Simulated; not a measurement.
**ZnH2S2 (model structure): what the settings do to the optical spectrum**

Settings are changed, step by step, from a base run on ZnH2S2 (model structure). The cell was made here by substitution or stacking, whether or not such a phase is known.

Program: an electronic-structure code. Level of theory: DFT, PBE, plane-wave PAW, default files, scalar-relativistic, independent-particle optical response without local fields. Results are calculated unless marked as measured.

Report form: the programs' logs are mostly left out.

## Step 1: The structure

The cell holds 5 atoms: 1 Zn, 2 S and 2 H. Its edges and angles: a = 3.959 Å, b = 3.959 Å, c = 33.698 Å, α = 90.0°, β = 90.0°, γ = 120.0°. All O replaced by S in a single layer of ZnH2O2. Vacuum lies along c. The height across the vacuum is the one that the program set for its solve, not the one typed.

## Step 2: Relaxation

The structure was built or cut out here, so it is relaxed before any spectrum is computed.

This step: DFT, PBE, plane-wave PAW, default files, scalar-relativistic, relaxation.

Input file input.yaml:

```yaml
crystal:
  lattice:
    - [3.95894339, 0.0, 0.0]
    - [-1.97947169, 3.42854555, 0.0]
    - [0.0, 0.0, 20.0492705]
  atoms:
    - { symbol: Zn, position: [0.33333333, 0.66666667, 0.5] }
    - { symbol: S, position: [0.0, 0.0, 0.56391922] }
    - { symbol: S, position: [0.66666667, 0.33333333, 0.43608078] }
    - { symbol: H, position: [0.0, 0.0, 0.62341655] }
    - { symbol: H, position: [0.66666667, 0.33333333, 0.37658345] }
  periodic: [true, true, false]
kpoints:
  mp_grid: { grid: [8, 8, 1] }
scf:
  occupations: { method: fermi_dirac, width: 0.05 }
hamiltonian:
  xc: pbe
  pseudopotentials: { kind: paw }
output:
  forces: true
  stress: true
relax:
  f_tol: 0.02
  max_steps: 50
  cell: {}
```

On the command line:

```bash
> dft run input.yaml --threads 4 --pin off --max-ram 8192MiB --backend cpu --events-out ev --progress --plain --runs-dir out
```

It took 7.8 s on 4 threads of AMD EPYC 7R43, shared host; peak memory 0.79 GiB.

With the open boundary the program solves in a cell lengthened to 33.7 Å along the normal; volumes below are of that cell.

Relaxation path:

| step | energy less that of the first step (eV) | largest force component (eV/Å) | volume (Å³) |
| --- | --- | --- | --- |
| 1 | 0.0000 | 6.6973 | 457.39 |
| 2 | -0.6503 | 2.4320 | 460.02 |
| 3 | -0.9076 | 0.7236 | 446.73 |
| 4 | -0.9232 | 0.1812 | 444.68 |
| 5 | -0.9244 | 0.0032 | 443.83 |
| 6* | -0.9231 | 0.0024 | 443.83 |

Relaxation steps marked * repeat the geometry before them on a plane-wave basis chosen anew for their cell, so energy and pressure can jump there.

The run keeps the 12 symmetry operations that it works with, so distortions that break them were not tested.

| cell as run | before | after | change |
| --- | --- | --- | --- |
| a (Å) | 3.959 | 3.900 | -1.5 % |
| b (Å) | 3.959 | 3.900 | -1.5 % |

The atoms that moved most (Å, along periodic axes as changes of fractional coordinates times the final cell, across vacuum about the mean position):

| atom | dx | dy | dz | length |
| --- | --- | --- | --- | --- |
| S2 | 0.000 | 0.000 | -0.084 | 0.084 |
| S3 | 0.000 | 0.000 | 0.084 | 0.084 |
| H4 | 0.000 | 0.000 | 0.078 | 0.078 |
| H5 | 0.000 | 0.000 | -0.078 | 0.078 |

The relaxed structure:

```cif
data_structure
_symmetry_space_group_name_H-M 'P 1'
_symmetry_Int_Tables_number 1
_cell_length_a 3.8998
_cell_length_b 3.8998
_cell_length_c 33.6976
_cell_angle_alpha 90.000
_cell_angle_beta 90.000
_cell_angle_gamma 120.000
_cell_volume 443.83
loop_
_atom_site_label
_atom_site_type_symbol
_atom_site_fract_x
_atom_site_fract_y
_atom_site_fract_z
_atom_site_occupancy
Zn1 Zn 0.33333 0.66667 0.29749 1
S2 S 0.00000 0.00000 0.33303 1
S3 S 0.66667 0.33333 0.26195 1
H4 H 0.00000 0.00000 0.37323 1
H5 H 0.66667 0.33333 0.22174 1
```

The relaxation ends with a largest force component of 0.0024 eV/Å.

## Step 3: Spectrum

The spectrum is a sum over vertical transitions between filled and empty bands at the fixed density, so many empty bands are needed.

This step: DFT, PBE, plane-wave PAW, default files, scalar-relativistic, independent-particle optical response without local fields.

Input file input.yaml:

```yaml
crystal:
  lattice:
    - [3.8997978137, -2.8e-09, 0.0]
    - [-1.9498989044, 3.3773239777, 0.0]
    - [0.0, 0.0, 20.1]
  atoms:
    - { symbol: Zn, position: [0.3333333333, 0.6666666667, 0.5] }
    - { symbol: S, position: [0.0, 0.0, 0.5595810355] }
    - { symbol: S, position: [0.6666666667, 0.3333333333, 0.4404189645] }
    - { symbol: H, position: [0.0, 0.0, 0.6269864253] }
    - { symbol: H, position: [0.6666666667, 0.3333333333, 0.3730135747] }
kpoints:
  mp_grid: { grid: [8, 8, 1] }
scf:
  occupations: { method: fixed }
hamiltonian:
  xc: pbe
  pseudopotentials: { kind: paw }
output:
  optics:
    e_range: [0, 20]
    de: 0.05
    sigma: 0.05
    nscf_kmesh: { grid: [12, 12, 1] }
    bands: { spectra_wanted_up_to: 20 }
```

Elapsed: 18 s, on 4 threads; peak memory 1.4 GiB; 68 s of CPU time.

This step gave:

* static polarisability along x: 2.038 Å
* onset (0.5 % absorbance, or the direct gap if higher): 2.866 eV
* strongest absorbance peak: 5.300 eV
* peak absorbance: 26.55 %
* least direct gap on the mesh: 2.866 eV
* bands summed: 96
* spectra valid up to: 26.34 eV
* program's estimate of the k-sum error in Im epsilon: 0.05 %
* electrons in the f-sum: 14.99

The absorbance of the free sheet, E ∥ x or y has structure finer than the step of the table below, so its rows give means over 0.5 eV, whole bins alone (the curve runs from 0 to 20 eV). Peaks (eV: height): 5.30: 26.6, 6.60: 16.3, 10.80: 9.33, 13.50: 9.86.

Absorbance of the free sheet, E ∥ x or y against photon energy; means over each step:

| photon energy (eV) | absorbance of the free sheet, E ∥ x or y (%) |
| --- | --- |
| 2.5 | 6.3e-5 |
| 3.0 | 1.48 |
| 3.5 | 2.06 |
| 4.0 | 3.62 |
| 4.5 | 6.17 |
| 5.0 | 9.42 |
| 5.5 | 13.7 |
| 6.0 | 7.15 |
| 6.5 | 11.4 |
| 7.0 | 11.9 |
| 7.5 | 8.93 |
| 8.0 | 10.3 |
| 8.5 | 9.70 |
| 9.0 | 8.37 |
| 9.5 | 8.79 |
| 10.0 | 8.99 |
| 10.5 | 7.15 |
| 11.0 | 6.74 |
| 11.5 | 5.40 |
| 12.0 | 6.27 |
| 12.5 | 6.72 |
| 13.0 | 6.95 |
| 13.5 | 7.40 |
| 14.0 | 4.23 |
| 14.5 | 3.21 |
| 15.0 | 3.21 |
| 15.5 | 3.21 |
| 16.0 | 2.85 |
| 16.5 | 3.47 |
| 17.0 | 3.33 |
| 17.5 | 2.56 |
| 18.0 | 2.41 |
| 18.5 | 2.37 |
| 19.0 | 2.05 |
| 19.5 | 2.20 |

## Step 4: Line width, 0.2 eV

Only the lines' width or shape changes, not the transitions.

input.yaml, as its differences from that of step 3:

```diff
@@ -22,3 +22,3 @@
     de: 0.05
-    sigma: 0.05
+    sigma: 0.2
     nscf_kmesh: { grid: [12, 12, 1] }
```

Run time: 18 s. Hardware: 4 threads; peak memory 1.3 GiB; 68 s of CPU time.

This step gave:

```
static polarisability along x                       : 2.040 Å
strongest absorbance peak                           : 5.311 eV
peak absorbance                                     : 16.79 %
bands summed                                        : 99
spectra valid up to                                 : 26.62 eV
program's estimate of the k-sum error in Im epsilon : 0.07 %
electrons in the f-sum                              : 15.05
```

The absorbance of the free sheet has structure finer than the step of the table below, so its rows give means over 0.5 eV, whole bins alone (the curve runs from 0 to 20 eV). Peaks (eV: height): base run 5.30: 26.6, 6.60: 16.3, 10.80: 9.33, 13.50: 9.86; line width, 0.2 eV 5.30: 16.8, 6.70: 13.6, 13.45: 7.90.

The runs together. The absorbance of the free sheet by photon energy; means over each step:

| photon energy (eV) | base run (%) | line width, 0.2 eV (%) |
| --- | --- | --- |
| 2.0 | 0 | 0 |
| 2.5 | 6.3e-5 | 0.0488 |
| 3.0 | 1.48 | 1.40 |
| 3.5 | 2.06 | 2.06 |
| 4.0 | 3.62 | 3.65 |
| 4.5 | 6.17 | 6.18 |
| 5.0 | 9.42 | 10.3 |
| 5.5 | 13.7 | 13.1 |
| 6.0 | 7.15 | 7.49 |
| 6.5 | 11.4 | 11.2 |
| 7.0 | 11.9 | 12.0 |
| 7.5 | 8.93 | 9.11 |
| 8.0 | 10.3 | 10.2 |
| 8.5 | 9.70 | 9.68 |
| 9.0 | 8.37 | 8.49 |
| 9.5 | 8.79 | 8.73 |
| 10.0 | 8.99 | 8.90 |
| 10.5 | 7.15 | 7.47 |
| 11.0 | 6.74 | 6.53 |
| 11.5 | 5.40 | 5.52 |
| 12.0 | 6.27 | 6.24 |
| 12.5 | 6.72 | 6.74 |
| 13.0 | 6.95 | 6.93 |
| 13.5 | 7.40 | 7.25 |
| 14.0 | 4.23 | 4.35 |
| 14.5 | 3.21 | 3.28 |
| 15.0 | 3.21 | 3.20 |
| 15.5 | 3.21 | 3.22 |
| 16.0 | 2.85 | 2.87 |
| 16.5 | 3.47 | 3.39 |
| 17.0 | 3.33 | 3.35 |
| 17.5 | 2.56 | 2.59 |
| 18.0 | 2.41 | 2.41 |
| 18.5 | 2.37 | 2.38 |
| 19.0 | 2.05 | 2.11 |
| 19.5 | 2.20 | 2.13 |

The static polarisability stays at 2.04 Å, the least direct gap stays at 2.87 eV, the onset stays at 2.87 eV and the strongest peak goes from 5.30 to 5.31 eV, at about the same cost.

## Step 5: Biaxial strain, x +4.0 %, y +4.0 %

How does the response follow a deformation of the cell?

input.yaml, as its differences from that of step 4:

```diff
@@ -2,4 +2,4 @@
   lattice:
-    - [3.8997978137, -2.8e-09, 0.0]
-    - [-1.9498989044, 3.3773239777, 0.0]
+    - [4.0557897262, -3.0e-09, 0.0]
+    - [-2.0278948605, 3.5124169368, 0.0]
     - [0.0, 0.0, 20.1]
@@ -22,3 +22,3 @@
     de: 0.05
-    sigma: 0.2
+    sigma: 0.05
     nscf_kmesh: { grid: [12, 12, 1] }
```

The job ended after 20 s (4 threads; peak memory 1.4 GiB).

Numbers from this step:

| Quantity | Value |
| --- | --- |
| static polarisability along x | 2.068 Å |
| onset (0.5 % absorbance, or the direct gap if higher) | 2.659 eV |
| strongest absorbance peak | 4.994 eV |
| peak absorbance | 23.30 % |
| least direct gap on the mesh | 2.659 eV |
| bands summed | 100 |
| spectra valid up to | 26.65 eV |
| program's estimate of the k-sum error in Im epsilon | 0.05 % |
| electrons in the f-sum | 14.94 |

The atoms keep their fractional positions in the strained cell; they aren't relaxed.

The absorbance of the free sheet has structure finer than the step of the table below, so its rows give means over 1 eV, whole bins alone (the curve runs from 0 to 20 eV). Peaks (eV: height): base run 5.3: 26.6, 6.6: 16.3, 10.8: 9.33, 13.5: 9.86; biaxial strain, x +4.0 %, y +4.0 % 5.0: 23.2, 6.5: 12.8, 9.7: 10.1, 13.2: 8.91.

The runs together. The absorbance of the free sheet by photon energy; means over each step:

| photon energy (eV) | base run (%) | biaxial strain, x +4.0 %, y +4.0 % (%) |
| --- | --- | --- |
| 2 | 0 | 0 |
| 3 | 1.28 | 2.20 |
| 4 | 3.67 | 4.00 |
| 5 | 10.8 | 12.1 |
| 6 | 8.19 | 5.84 |
| 7 | 11.8 | 10.3 |
| 8 | 9.81 | 8.97 |
| 9 | 8.67 | 7.26 |
| 10 | 8.68 | 7.23 |
| 11 | 6.26 | 5.69 |
| 12 | 6.19 | 6.19 |
| 13 | 7.21 | 6.93 |
| 14 | 4.65 | 3.63 |
| 15 | 3.24 | 3.18 |
| 16 | 2.93 | 3.53 |
| 17 | 3.34 | 2.66 |
| 18 | 2.40 | 2.40 |
| 19 | 2.22 | 2.09 |

The static polarisability goes from 2.04 to 2.07 Å, the least direct gap goes from 2.87 to 2.66 eV, the onset goes from 2.87 to 2.66 eV and the strongest peak goes from 5.30 to 4.99 eV, at about the same cost.

## Step 6: Cost and result

Times are for 4 threads of AMD EPYC 7R43, shared host. The runs compared:

| no. | run | onset (0.5 % absorbance, or the direct gap if higher) (eV) | strongest absorbance peak (eV) | static polarisability along x (Å) | time | memory (GiB) |
| --- | --- | --- | --- | --- | --- | --- |
| 1 | spectrum | 2.866 | 5.300 | 2.038 | 18 s | 1.4 |
| 2 | line width, 0.2 eV | 2.866 | 5.311 | 2.040 | 18 s | 1.3 |
| 3 | biaxial strain, x +4.0 %, y +4.0 % | 2.659 | 4.994 | 2.068 | 20 s | 1.4 |

## Step 7: Outcome

```json
{
 "static polarisability along x": "2.04 Å",
 "onset (0.5 % absorbance, or the direct gap if higher)": "2.87 eV",
 "strongest absorbance peak": "5.30 eV",
 "peak absorbance": "26.6 %"
}
```

In words: The static polarisability moves most in “biaxial strain, x +4.0 %, y +4.0 %” (+1 %). It changes by under 1 % in “line width, 0.2 eV”. In the base run the highest peak of the absorbance is 26.6 % of normally incident light, at 5.30 eV (E ∥ x, up to 20 eV). Across the runs of step 6 the onset (0.5 % absorbance, or the direct gap if higher) runs from 2.66 eV (biaxial strain, x +4.0 %, y +4.0 %) to 2.87 eV (spectrum). Excitons and phonon-assisted transitions are missing, and so are local fields; PBE gaps are as a rule too small, which pulls the onset down and the polarisability up. In the base run ε includes the program's bounded estimate of what the bands above those summed add. In the base run the cell is 20.1 Å high, and the in-plane polarisability is (ε − 1) times that height over 4π; a run in another cell uses its own height.

[Logs are printed without paths, hosts, clocks, repeated set-up lines and the standing remarks that a program may print on its own settings, such as how far it seeks lower states.]

[Hosts, paths, dates, database ids (printed as entryN), source tags and the programs' standing remarks are cut or masked in the printed files.]
